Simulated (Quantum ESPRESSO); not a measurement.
# Phonon transport in AlP (F-43m) with pw.x and phono3py, part 2 of 5

Aim: the lattice thermal conductivity of AlP, from forces on displaced supercells.

Quantum ESPRESSO 7.5; DFT PBE, scalar-relativistic, plane waves, GBRV ultrasoft pseudopotentials.

So far. Step 2 (A first coarse run): The start is under 2.7 GPa at this level and looks like an insulator or semiconductor on this mesh.

The database entry behind the starting cell differs from later determinations by our own check (0.1 to 0.3 % short, probably kX units), so it need not match the best structure at ambient conditions.

### Step 3. Relaxation

Phonons are second derivatives about a minimum, so cell and atoms are relaxed first, inside the symmetry of the start.

The input, relax.in:

```
&control
   calculation = 'vc-relax'
   prefix = 'x'
   outdir = './tmp'
   pseudo_dir = './pseudo'
   tprnfor = .true.
   tstress = .true.
   forc_conv_thr = 2.0d-05
   etot_conv_thr = 1.0d-07
   nstep = 40
/
&system
   ibrav = 0
   nat = 2
   ntyp = 2
   ecutwfc = 40.0
   ecutrho = 240.0
   occupations = 'fixed'
   nbnd = 6
/
&electrons
   conv_thr = 1.0d-11
   mixing_beta = 0.7
   electron_maxstep = 100
/
&ions
/
&cell
   press_conv_thr = 0.1
/
ATOMIC_SPECIES
 Al     26.9815  Al.upf
 P      30.9738  P.upf
CELL_PARAMETERS angstrom
     0.000000000    2.725500000    2.725500000
     2.725500000    0.000000000    2.725500000
     2.725500000    2.725500000    0.000000000
ATOMIC_POSITIONS crystal
 Al     0.000000000   0.000000000   0.000000000
 P      0.250000000   0.250000000   0.250000000
K_POINTS automatic
 8 8 8 0 0 0
```

The run is started by

```sh
OMP_NUM_THREADS=1 mpirun -n 8 pw.x -nk 8 -in relax.in > relax.out
```

What it wrote:

```text
[banner, memory and clock lines left out]
Program PWSCF v.7.5

     Message from routine setup:
     using ibrav=0 with symmetry is DISCOURAGED, use correct ibrav instead

     G-vector sticks info

     bravais-lattice index     =            0
     lattice parameter (alat)  =       7.2838  a.u.
     unit-cell volume          =     273.2531 (a.u.)^3
     number of atoms/cell      =            2
     number of atomic types    =            2
     number of electrons       =         8.00
     number of Kohn-Sham states=            6
     kinetic-energy cutoff     =      40.0000  Ry
     charge density cutoff     =     240.0000  Ry
     scf convergence threshold =      1.0E-11
     mixing beta               =       0.7000
     number of iterations used =            8  plain     mixing
     energy convergence thresh.=      1.0E-07
     force convergence thresh. =      2.0E-05
     press convergence thresh. =      1.0E-01
     Exchange-correlation=  SLA  PW   PBX  PBC
                           (   1   4   3   4   0   0   0)
     nstep                     =           40

     celldm(1)=   7.283834  celldm(2)=   0.000000  celldm(3)=   0.000000
     celldm(4)=   0.000000  celldm(5)=   0.000000  celldm(6)=   0.000000

     crystal axes: (cart. coord. in units of alat)
               a(1) = (   0.000000   0.707107   0.707107 )
               a(2) = (   0.707107   0.000000   0.707107 )
               a(3) = (   0.707107   0.707107   0.000000 )

     reciprocal axes: (cart. coord. in units 2 pi/alat)
               b(1) = ( -0.707107  0.707107  0.707107 )
               b(2) = (  0.707107 -0.707107  0.707107 )
               b(3) = (  0.707107  0.707107 -0.707107 )

     PseudoPot. # 1 for Al read from file:
     ./pseudo/Al.upf
     Pseudo is Ultrasoft + core correction, Zval =  3.0
     Using radial grid of  893 points,  3 beta functions with:
                l(1) =   0
                l(2) =   1
                l(3) =   2
     Q(r) pseudized with  8 coefficients,  rinner =    0.900   0.900   0.900
                                                       0.900   0.900

     PseudoPot. # 2 for P  read from file:
     ./pseudo/P.upf
     Pseudo is Ultrasoft + core correction, Zval =  5.0
     Using radial grid of  903 points,  6 beta functions with:
                l(1) =   0
                l(2) =   0
                l(3) =   1
                l(4) =   1
                l(5) =   2
                l(6) =   2
     Q(r) pseudized with  8 coefficients,  rinner =    1.300   1.300   1.300
                                                       1.300   1.300

     atomic species   valence    mass     pseudopotential
     Al                3.00    26.98150     Al( 1.00)
     P                 5.00    30.97380     P ( 1.00)

     24 Sym. Ops. (no inversion) found

   Cartesian axes

     site n.     atom                  positions (alat units)
         1        Al     tau(   1) = (   0.0000000   0.0000000   0.0000000  )
         2        P      tau(   2) = (   0.3535534   0.3535534   0.3535534  )

     number of k points=    29
                       cart. coord. in units 2pi/alat
        k(    1) = (   0.0000000   0.0000000   0.0000000), wk =   0.0039062
        k(    2) = (   0.0883883   0.0883883  -0.0883883), wk =   0.0312500
        k(    3) = (   0.1767767   0.1767767  -0.1767767), wk =   0.0312500
        k(    4) = (   0.2651650   0.2651650  -0.2651650), wk =   0.0312500
        k(    5) = (  -0.3535534  -0.3535534   0.3535534), wk =   0.0156250
        k(    6) = (   0.1767767   0.0000000   0.0000000), wk =   0.0234375
        k(    7) = (   0.2651650   0.0883883  -0.0883883), wk =   0.0937500
        k(    8) = (   0.3535534   0.1767767  -0.1767767), wk =   0.0937500
        k(    9) = (  -0.2651650  -0.4419417   0.4419417), wk =   0.0937500
        k(   10) = (  -0.1767767  -0.3535534   0.3535534), wk =   0.0937500
        k(   11) = (  -0.0883883  -0.2651650   0.2651650), wk =   0.0937500
        k(   12) = (   0.0000000  -0.1767767   0.1767767), wk =   0.0468750
        k(   13) = (   0.3535534   0.0000000   0.0000000), wk =   0.0234375
        k(   14) = (   0.4419417   0.0883883  -0.0883883), wk =   0.0937500
        k(   15) = (  -0.1767767  -0.5303301   0.5303301), wk =   0.0937500
        k(   16) = (  -0.0883883  -0.4419417   0.4419417), wk =   0.0937500
[...]
Dense  grid:    17153 G-vectors     FFT dimensions: (  36,  36,  36)

     Smooth grid:     9377 G-vectors     FFT dimensions: (  30,  30,  30)

     Initial potential from superposition of free atoms

     starting charge       7.9974, renormalised to       8.0000
     Starting wfcs are    8 randomized atomic wfcs

     per-process dynamical memory:    21.7 Mb

     Self-consistent Calculation

     iteration #  1     ecut=    40.00 Ry     beta= 0.70
     Davidson diagonalization with overlap
     ethr =  1.00E-02,  avg # of iterations =  3.3

     total energy              =     -22.29608861 Ry
     estimated scf accuracy    <       0.09179519 Ry

     iteration #  2     ecut=    40.00 Ry     beta= 0.70
     Davidson diagonalization with overlap
     ethr =  1.15E-03,  avg # of iterations =  2.1

     total energy              =     -22.31495250 Ry
     estimated scf accuracy    <       0.01301834 Ry

     iteration #  3     ecut=    40.00 Ry     beta= 0.70
     Davidson diagonalization with overlap
     ethr =  1.63E-04,  avg # of iterations =  2.8

     total energy              =     -22.31699368 Ry
     estimated scf accuracy    <       0.00051704 Ry

     iteration #  4     ecut=    40.00 Ry     beta= 0.70
     Davidson diagonalization with overlap
     ethr =  6.46E-06,  avg # of iterations =  5.0

     total energy              =     -22.31703554 Ry
     estimated scf accuracy    <       0.00004742 Ry

     iteration #  5     ecut=    40.00 Ry     beta= 0.70
     Davidson diagonalization with overlap
     ethr =  5.93E-07,  avg # of iterations =  5.6

     total energy              =     -22.31706012 Ry
     estimated scf accuracy    <       0.00000073 Ry

     iteration #  6     ecut=    40.00 Ry     beta= 0.70
     Davidson diagonalization with overlap
     ethr =  9.14E-09,  avg # of iterations =  4.7

     total energy              =     -22.31706161 Ry
     estimated scf accuracy    <       0.00000002 Ry

     iteration #  7     ecut=    40.00 Ry     beta= 0.70
     Davidson diagonalization with overlap
     ethr =  2.33E-10,  avg # of iterations =  4.0

     total energy              =     -22.31706164 Ry
     estimated scf accuracy    <          7.3E-10 Ry

     iteration #  8     ecut=    40.00 Ry     beta= 0.70
[...]
PseudoPot. # 1 for Al read from file:
     ./pseudo/Al.upf
     Pseudo is Ultrasoft + core correction, Zval =  3.0
     Using radial grid of  893 points,  3 beta functions with:
                l(1) =   0
                l(2) =   1
                l(3) =   2
     Q(r) pseudized with  8 coefficients,  rinner =    0.900   0.900   0.900
                                                       0.900   0.900

     PseudoPot. # 2 for P  read from file:
     ./pseudo/P.upf
     Pseudo is Ultrasoft + core correction, Zval =  5.0
     Using radial grid of  903 points,  6 beta functions with:
                l(1) =   0
                l(2) =   0
                l(3) =   1
                l(4) =   1
                l(5) =   2
                l(6) =   2
     Q(r) pseudized with  8 coefficients,  rinner =    1.300   1.300   1.300
                                                       1.300   1.300

     atomic species   valence    mass     pseudopotential
     Al                3.00    26.98150     Al( 1.00)
     P                 5.00    30.97380     P ( 1.00)

     24 Sym. Ops. (no inversion) found

   Cartesian axes

     site n.     atom                  positions (alat units)
         1        Al     tau(   1) = (   0.0000000  -0.0000000  -0.0000000  )
         2        P      tau(   2) = (   0.3570829   0.3570829   0.3570829  )

     number of k points=    29
                       cart. coord. in units 2pi/alat
[...]
k(   22) = (   0.3500587   0.1750294  -0.0000000), wk =   0.0937500
        k(   23) = (  -0.2625441  -0.4375734   0.6126028), wk =   0.1875000
        k(   24) = (  -0.1750294  -0.3500587   0.5250881), wk =   0.0937500
        k(   25) = (  -0.1750294  -0.5250881   0.7001175), wk =   0.0937500
        k(   26) = (  -0.0875147  -0.4375734   0.6126028), wk =   0.1875000
        k(   27) = (   0.0000000  -0.3500587   0.5250881), wk =   0.0937500
        k(   28) = (  -0.7001175   0.1750294   0.0000000), wk =   0.0468750
        k(   29) = (  -0.7001175   0.3500587   0.0000000), wk =   0.0234375

     Dense  grid:    17573 G-vectors     FFT dimensions: (  40,  40,  40)

     Smooth grid:     9577 G-vectors     FFT dimensions: (  30,  30,  30)

     Initial potential from superposition of free atoms

     starting charge       7.9974, renormalised to       8.0000
     Starting wfcs are    8 randomized atomic wfcs

     per-process dynamical memory:    30.2 Mb

     Self-consistent Calculation

[...]
c_bands:  1 eigenvalues not converged
[...]
total energy              =     -22.31775188 Ry
[...]
iteration #  4     ecut=    40.00 Ry     beta= 0.70
     Davidson diagonalization with overlap
     ethr =  5.37E-06,  avg # of iterations =  2.7

     total energy              =     -22.31777755 Ry
     estimated scf accuracy    <       0.00002012 Ry

     iteration #  5     ecut=    40.00 Ry     beta= 0.70
     Davidson diagonalization with overlap
     ethr =  2.52E-07,  avg # of iterations =  3.2

     total energy              =     -22.31778412 Ry
     estimated scf accuracy    <       0.00000011 Ry

     iteration #  6     ecut=    40.00 Ry     beta= 0.70
     Davidson diagonalization with overlap
     ethr =  1.42E-09,  avg # of iterations =  7.2

     total energy              =     -22.31778550 Ry
     estimated scf accuracy    <       0.00000002 Ry

     iteration #  7     ecut=    40.00 Ry     beta= 0.70
     Davidson diagonalization with overlap
     ethr =  2.06E-10,  avg # of iterations =  2.5

     total energy              =     -22.31778550 Ry
     estimated scf accuracy    <          6.8E-10 Ry

     iteration #  8     ecut=    40.00 Ry     beta= 0.70
     Davidson diagonalization with overlap
     ethr =  8.45E-12,  avg # of iterations =  3.8

     total energy              =     -22.31778550 Ry
     estimated scf accuracy    <          2.3E-11 Ry

     iteration #  9     ecut=    40.00 Ry     beta= 0.70
     Davidson diagonalization with overlap
     ethr =  2.85E-13,  avg # of iterations =  3.4

     total energy              =     -22.31778550 Ry
     estimated scf accuracy    <          1.2E-12 Ry

     iteration # 10     ecut=    40.00 Ry     beta= 0.70
     Davidson diagonalization with overlap
     ethr =  1.00E-13,  avg # of iterations =  1.4

     total energy              =     -22.31778550 Ry
     estimated scf accuracy    <          2.9E-13 Ry

     iteration # 11     ecut=    40.00 Ry     beta= 0.70
     Davidson diagonalization with overlap
     ethr =  1.00E-13,  avg # of iterations =  1.0

     End of self-consistent calculation

          k = 0.0000 0.0000 0.0000 (  1243 PWs)   bands (ev):

[...]
k = 0.0875 0.0875-0.0875 (  1215 PWs)   bands (ev):

[...]
k = 0.1750 0.1750-0.1750 (  1203 PWs)   bands (ev):

[...]
k = 0.2625 0.2625-0.2625 (  1191 PWs)   bands (ev):

[...]
k = 0.1750 0.0000 0.0000 (  1219 PWs)   bands (ev):

[...]
k = 0.2625 0.0875-0.0875 (  1208 PWs)   bands (ev):

[...]
k = 0.3501 0.1750-0.1750 (  1205 PWs)   bands (ev):

[...]
k = 0.3501 0.0000 0.0000 (  1198 PWs)   bands (ev):

[...]
k = 0.4376 0.0875-0.0875 (  1208 PWs)   bands (ev):

[...]
k =-0.0875-0.4376 0.4376 (  1194 PWs)   bands (ev):

[...]
k =-0.0000-0.3501 0.3501 (  1203 PWs)   bands (ev):

[...]
k = 0.5251 0.0000-0.0000 (  1206 PWs)   bands (ev):

[...]
k =-0.0875-0.6126 0.6126 (  1205 PWs)   bands (ev):

[...]
k =-0.0000-0.5251 0.5251 (  1202 PWs)   bands (ev):

[...]
k =-0.7001 0.0000 0.0000 (  1186 PWs)   bands (ev):

[...]
k = 0.3501 0.1750-0.0000 (  1210 PWs)   bands (ev):

[...]
k =-0.2625-0.4376 0.6126 (  1204 PWs)   bands (ev):

[...]
k =-0.1750-0.3501 0.5251 (  1198 PWs)   bands (ev):

[...]
k =-0.1750-0.5251 0.7001 (  1210 PWs)   bands (ev):

    -4.7722   0.2158   2.3260   2.8295   7.7878   8.6571

          k =-0.0875-0.4376 0.6126 (  1195 PWs)   bands (ev):

    -4.4316  -0.1232   1.6667   2.6663   8.1709   9.9675

          k = 0.0000-0.3501 0.5251 (  1195 PWs)   bands (ev):

    -4.5505   0.0075   1.5184   2.9829   8.6189  10.3418

          k =-0.7001 0.1750 0.0000 (  1196 PWs)   bands (ev):

    -4.3217  -0.3076   2.1857   2.3276   7.4589   8.3353

          k =-0.7001 0.3501 0.0000 (  1216 PWs)   bands (ev):

    -4.2981  -0.0986   1.6885   2.0280   9.1067  10.5612

     highest occupied, lowest unoccupied level (ev):     4.7791    6.4091

!    total energy              =     -22.31778550 Ry
     estimated scf accuracy    <          2.1E-15 Ry

     The total energy is the sum of the following terms:
     one-electron contribution =       3.31179793 Ry
     hartree contribution      =       1.88896646 Ry
     xc contribution           =     -10.22250648 Ry
     ewald contribution        =     -17.29604341 Ry

     convergence has been achieved in  11 iterations

     Forces acting on atoms (cartesian axes, Ry/au):

     atom    1 type  1   force =    -0.00000000    0.00000000    0.00000000
     atom    2 type  2   force =     0.00000000    0.00000000   -0.00000000

     Total force =     0.000000     Total SCF correction =     0.000000

     Computing stress (Cartesian axis) and pressure

          total   stress  (Ry/bohr**3)                   (kbar)     P=        0.04
   0.00000024   0.00000000  -0.00000000            0.04        0.00       -0.00
  -0.00000000   0.00000024  -0.00000000           -0.00        0.04       -0.00
   0.00000000  -0.00000000   0.00000024            0.00       -0.00        0.04

     XML data file, charge density, pseudopotentials, collected wavefunctions
```

Run time: 6 s. Hardware: 8 MPI ranks of Intel Xeon 6975P-C (Granite Rapids), shared host.

Step by step:

| step | energy less that of the first step (eV) | largest force (eV/Å) | volume (Å³) |
| --- | --- | --- | --- |
| 1 | 0.0000 | 0.0000 | 40.49 |
| 2 | -0.0068 | 0.0000 | 41.04 |
| 3 | -0.0097 | 0.0000 | 41.64 |
| 4 | -0.0098 | 0.0000 | 41.72 |
| 5 | -0.0098 | 0.0000 | 41.72 |
| 6 | -0.0098 | 0.0000 | 41.72 |

```csv
"conventional cell, symmetrised",before,after,change
a (Å),5.451,5.505,+1.0 %
b (Å),5.451,5.505,+1.0 %
c (Å),5.451,5.505,+1.0 %
volume (Å³/atom),20.25,20.86,+3.0 %
```

The relaxed structure:

```xyz
2
Lattice="0.0000 2.7527 2.7527 2.7527 0.0000 2.7527 2.7527 2.7527 0.0000" Properties=species:S:1:pos:R:3 pbc="T T T"
Al    0.0000    0.0000    0.0000
P     1.3764    1.3764    1.3764
```

Numbers from this step:

| Property | Result |
| --- | --- |
| volume per atom | 20.86 Å³ |
| pressure | 0.004 GPa |
| gap on the k-mesh | 1.63 eV |

After the last step pw.x solved the final cell once more on a basis chosen for it, which moves the energy without moving the atoms.

(Part 2 of 5 ends here.)

[Logs are printed without paths, hosts, clocks, repeated set-up lines and the standing remarks that a program may print on its own settings, such as how far it seeks lower states.]

[Hosts, paths, dates, database ids (printed as entryN), source tags and the programs' standing remarks are cut or masked in the printed files.]

[A step with changed settings may run another functional than the one named; its input shows which.]

[Of the runs on displaced cells, only some may be shown.]
